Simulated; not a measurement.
# The hydrogen on a lattice site H_F in KF (Fm-3m) at charge −1, part 3 of 3

How does the lattice of KF (Fm-3m) respond to H_F at charge −1, and which states lie at the filling edge? The model is a cell of 54 host atoms with 1 F taken out and 1 H put in.

Plane-wave PAW DFT, PBEsol; relaxation and single points of a defect supercell at fixed charge in a uniform background.

So far: Set-up; Relaxing the atoms, PBEsol; Levels and charges at this geometry.

## Step 4: A variation

Level of this step: plane-wave PAW DFT, PBEsol; relaxation of a defect supercell at fixed charge, one choice changed; PAW set soft_1.

The first relaxation is repeated from another random start, with a change in its input.

Contents of qm1_M1.try0/input.yaml:

```yaml
crystal:
  lattice:
    - [0.0, 2.6544134, 2.6544134]
    - [2.6544134, 0.0, 2.6544134]
    - [2.6544134, 2.6544134, 0.0]
  atoms:
    - { symbol: K, position: [0.0, 0.0, 0.0] }
    - { symbol: F, position: [0.5, 0.5, 0.5] }
  supercell: [3, 3, 3]
  defects: [{ substitution: { at: 27, symbol: H } }]
total_charge: -1
basis:
  ecutwfc: 420
  xc_grid: 2
hamiltonian:
  xc: pbesol
  pseudopotentials: { kind: paw, paw: { folder: soft_1 }, xc_functional: pbe }
kpoints:
  mp_grid: { grid: [1, 1, 1], shift: [0.25, 0.25, 0.25] }
magnetization:
  spin_polarized: true
  initial_magnetization: 1
scf:
  occupations: { method: fermi_dirac, width: 0.01 }
  max_iter: 100
output:
  forces: true
  charged_corrections:
    epsilon: 2.02
    static_epsilon: 6.21
    defect_position: [0.5, 0.5, 0.5]
relax:
  f_tol: 0.02
  max_steps: 40
  random_displacement: { amplitude: 0.05, seed: 1290 }
```

Started as:

```sh
$ dft run input.yaml --threads 4 --pin off --max-ram 7536MiB --backend cpu --events-out ev --progress --plain --runs-dir out
```

Numbers of over 12 decimals in the logs are rounded to 6 here.

The log of the run:

```text
[...]
Crystal: 54 atoms, lattice volume = 1009.949 Å³
Basis set: ecut = 420 eV, 19795 PW (Γ), exchange–correlation on 160×160×160 points (8 copies of the dense FFT grid, shifted against one another)
Bands: 268, of which v1, the nominal top of the filled ones, is band 214 counted from 1 (213 counted from 0)
Symmetry: 1 space group operations
k-points: 1
[...]
Starting moments: Σ|m| = 1 μB on 54 of 54 sites
[...]
SCF iter   1: F=—  HF=-61925.175090 eV  |F-HF|=—  |Δ(HF+E_count)|=         —  Δρ=1.16e-1 (↑1.16e-1 ↓1.15e-1)  dr2=4.86e2  dr2_m=3.65e-2  M=1.000 μB ∫|m|=1.024 μB  β_m=1.00  ethr=3.10e-3  ⟨swp⟩=7.0  Hψ=2238  notcnv=0  defer=82
[...]
SCF iter   6: F=—  HF=-61820.908027 eV  |F-HF|=—  |Δ(HF+E_count)|=   1.18e-1  Δρ=9.82e-4 (↑9.82e-4 ↓9.64e-4)  dr2=1.70e-2  dr2_m=1.51e-3  M=0.903 μB ∫|m|=0.920 μB  β_m=0.30  ethr=6.35e-5  ⟨swp⟩=4.0  Hψ=959  notcnv=0  defer=100
[...]
spin-set hold released at iteration 6 (site moments contracting): the magnetisation degrees of freedom join the quasi-Newton model from the next iteration; the mixer history was flushed
SCF iter   7: F=—  HF=-61820.919753 eV  |F-HF|=—  |Δ(HF+E_count)|=   1.17e-2  Δρ=6.60e-4 (↑5.92e-4 ↓6.60e-4)  dr2=8.88e-3  dr2_m=9.02e-4  M=0.936 μB ∫|m|=0.955 μB  β_m=0.57  ethr=3.98e-6  ⟨swp⟩=5.0  Hψ=538  notcnv=0  defer=100
[...]
SCF iter  12: F=-61820.942997 eV  HF=-61820.942997 eV  |F-HF|=1.11e-7  |Δ(HF+E_count)|=   1.81e-7  Δρ=3.79e-6 (↑3.53e-6 ↓3.79e-6)  dr2=3.30e-7  dr2_m=1.80e-8  M=0.986 μB ∫|m|=1.026 μB  ethr=2.89e-10  ⟨swp⟩=3.0  Hψ=1109  notcnv=0
SCF 1 converged in 12 iterations: F = -61820.942997 eV  dr2 = 3.30e-7
[...]
relax step   1: F+E_penalty+E_count = -61820.94299684 eV  Δ(F+E_penalty+E_count) = +0.000e0 eV  max|allowed force component| = 2.600e-1 eV/Å  Δτ_max = 0.0000 Å  (12 SCF iters, dr2 threshold 1.00e-5 eV, accepted)
[...]
relax step   2: F+E_penalty+E_count = -61820.96565509 eV  Δ(F+E_penalty+E_count) = -2.266e-2 eV  max|allowed force component| = 2.957e-1 eV/Å  Δτ_max = 0.1940 Å  (7 SCF iters, dr2 threshold 4.22e-6 eV, accepted)
[...]
relax step   4: F+E_penalty+E_count = -61821.11463729 eV  Δ(F+E_penalty+E_count) = -1.651e-6 eV  max|allowed force component| = 1.126e-2 eV/Å  Δτ_max = 0.0000 Å  (4 SCF iters, accepted)
NSCF: frozen V_eff on 1 k-points
[...]
SCF converged after 4 iterations
Magnetization: 0.9855 μB (213.9928 up, 213.0072 down)
Absolute magnetization: 1.0304 μB (∫|ρ↑−ρ↓|, with the PAW one-centre terms)
[...]
Per-site moments (μB) at R_I (Å): [(0.00421727, 1.091811), (0.0027047, 1.094498), (0.00413892, 1.094542), [... 51 left out ...]
Free energy (F): -61821.114637 eV
[...]
Internal energy: -61821.113780 eV  (E = F + TS)
E sigma→0 (E₀):  -61821.114209 eV
Entropy (-TS):   -0.000857 eV (-0.016 meV/atom)
Fermi energy:    7.781981 eV
[...]
--- Forces (eV/Å), atoms counted from 1 ---
  atom   1  K      0.00984678    -0.00443221     0.00018825
  atom   2  F      0.00273023     0.00110983     0.00082611
  [... 9 atoms left out ...]
  atom  12  F     -0.00004335    -0.00161581     0.00186215
  [... 15 atoms left out ...]
  atom  28  H      0.00428805    -0.00109643    -0.00294838
  atom  29  K     -0.00428961     0.00060545     0.00368053
  atom  30  F     -0.00199328    -0.00330480    -0.00087472
  [... 1 atom left out ...]
  atom  32  F      0.00415284     0.00097552     0.00095360
  atom  33  K     -0.00436090     0.00918851    -0.00018145
  [... 1 atom left out ...]
  atom  35  K     -0.00881877     0.00147659     0.00055175
  [... 9 atoms left out ...]
  atom  45  K      0.01033082    -0.00101313    -0.00173124
  [... 1 atom left out ...]
  atom  47  K      0.00011298    -0.01020871     0.00096847
  [... 3 atoms left out ...]
  atom  51  K      0.00123826    -0.00121398    -0.00866870
  [... 3 atoms left out ...]
  max |Σ_I F_I| component: 7.28e-6 eV/Å
--- Charged-cell corrections in eV (Makov–Payne, q = -1.000 e, ε = 6.210) ---
[...]
E_corr1          = +0.333762  (monopole, q²α_M/2εL)
[...]
--- Band table (eV) ---
[...]
--- The result so far, ahead of a search for a lower minimum behind the relaxation; the run's own can be another ---
--- Relaxed structure (4 steps of the walk, 4 accepted, 0 SCFs on fresh bases) ---
  F+E_penalty+E_count = -61821.11463729 eV   max|allowed force component| = 1.126e-2 eV/Å
  atoms:
    - { symbol: K, position: [0.000526, -0.000565, -0.000709] }
    - { symbol: F, position: [0.166715, 0.166372, 0.166085] }
    [... 9 atoms left out ...]
    - { symbol: F, position: [0.166970, 0.499802, 0.832651] }
    [... 15 atoms left out ...]
    - { symbol: H, position: [0.500457, 0.499888, 0.499141] }
    - { symbol: K, position: [0.330874, 0.330888, 0.668565] }
    - { symbol: F, position: [0.499929, 0.499672, 0.832806] }
    [... 1 atom left out ...]
    - { symbol: F, position: [0.500207, 0.832872, 0.166226] }
    - { symbol: K, position: [0.330762, 0.669200, 0.330242] }
    [... 1 atom left out ...]
    - { symbol: K, position: [0.330935, 0.669124, 0.668641] }
    [... 9 atoms left out ...]
    - { symbol: K, position: [0.669321, 0.330640, 0.330072] }
    [... 1 atom left out ...]
    - { symbol: K, position: [0.669389, 0.330723, 0.668718] }
    [... 3 atoms left out ...]
    - { symbol: K, position: [0.669454, 0.669169, 0.330255] }
    [... 57 atoms left out ...]
```

Elapsed: 2.2 min, on 4 threads of Intel Xeon Platinum 8259CL at 2.50GHz (Skylake/Cascade Lake), shared host; peak memory 2.9 GiB.

The change under test: free moment. Keys that steer the run, such as step limits, occupations and the start, can differ too, as the input shows.

Step by step:

```csv
step,energy less that of the first step (eV),largest force component (eV/Å)
1,0.0000,0.2600
2,-0.0227,0.2957
3,-0.1716,0.0113
4,-0.1716,0.0113
```

The atoms that moved most (Å, from the sites as typed, ahead of the random displacement, the mean shift of all atoms taken out):

```csv
atom,dx,dy,dz,length
K51,0.001,0.001,0.043,0.043
K45,-0.042,-0.002,0.000,0.042
K33,0.001,-0.042,0.000,0.042
K47,0.001,0.041,0.001,0.041
K35,0.041,0.000,0.001,0.041
K29,0.001,-0.001,-0.039,0.039
F38,-0.006,0.002,0.002,0.007
F40,0.004,-0.005,0.000,0.007
```

With the change (free moment) the relaxation ends 0.000 eV above the first, level with it.

From the caveats of place-levels on the PBEsol run of this state at a 2×2×2 shifted mesh, each cut to its opening words:

- charge −1 (1 μB): it parts from the run at its places by a charge that spreads by about 3.5 Å along one vector (1.6 Å or more is wide), by its potential at epsilon 2.02, taken [...]
- charge −1 (1 μB): a band-filling correction moves a carrier to the host's band edge, which changes its energy by -0.710 eV
- charge −1 (1 μB): its alignment with the host at atomic sites is doubtful: the cell is too small to show whether the defect's potential has decayed: take a larger one
- charge −1 (1 μB): its moments are held at its close (magnetization.spin_locking), by a field of 0.156 eV a Bohr magneton, and its energy and levels are of the state that this [...]

The relaxation ends 3.2 meV an atom lower than the displaced start, with a largest force component of 0.011 eV/Å.

## Step 5: Summary of results

```
charge                                                                 : −1
total moment                                                           : 1.00 μB, locked in the input
energy gained in the first finished relaxation of this state as set up : 0.22 eV, from the randomly displaced start
largest displacement from the ideal sites                              : 0.04 Å
neighbours of H28                                                      : K 2.69, K 2.69, K 2.69, K 2.69, K 2.69, K 2.69 Å
move of H28 off its site                                               : 0.00 Å
states at the filling edge                                             : highest filled above lowest empty
```

What this shows: At charge −1 the cell relaxes by 0.22 eV from its start (a figure that depends in part on that start) in its first finished relaxation; after the last one (PBEsol) atoms stand up to 0.04 Å from the ideal sites. place-levels (PBEsol) holds charge −1 at 1 μB, and puts (0/−1) at 6.22 eV (with band filling) above the valence top, with a gap of 6.15 eV. The energy fell by 0.222 eV from the randomly displaced start; against the sites as typed, K51 ends farthest off, by 0.04 Å, once the mean shift is taken out. Against a neutral run at the same places, place-levels reads the difference in charge as wide (3.47 Å where it is widest against the cell, wide from 1.59 Å); the carrier so read can be that of either run. Under PBEsol at a 2×2×2 shifted mesh, the highest filled level lies above the lowest empty one, over k-points or spin channels, under a smearing of 0.01 eV. Under PBEsol at a 2×2×2 shifted mesh, the place-levels run that reads this state adds a band-filling term of -0.71 eV, which it does where it finds carriers beyond a band edge of the host. Under PBEsol the spin or a carrier reads as spread out; as far as it is, those hyperfine couplings shrink as the cell grows and aren't those of a centre alone. With the change (free moment) the relaxation ends 0.000 eV above the first, level with it. What this leaves open: PBEsol makes the gap too small and tends to spread out bound carriers.

[Logs are printed without paths, hosts, clocks, repeated set-up lines and the standing remarks that a program may print on its own settings, such as how far it seeks lower states.]

[Hosts, paths, dates, database ids (printed as entryN), source tags and the programs' standing remarks are cut or masked in the printed files.]

[A defect's name tells the site on which it was built; relaxed atoms can leave that site.]

[For some hosts the program warned that the k-mesh of the response run may be too coarse for force constants and the static dielectric constant; such warnings are not shown here.]
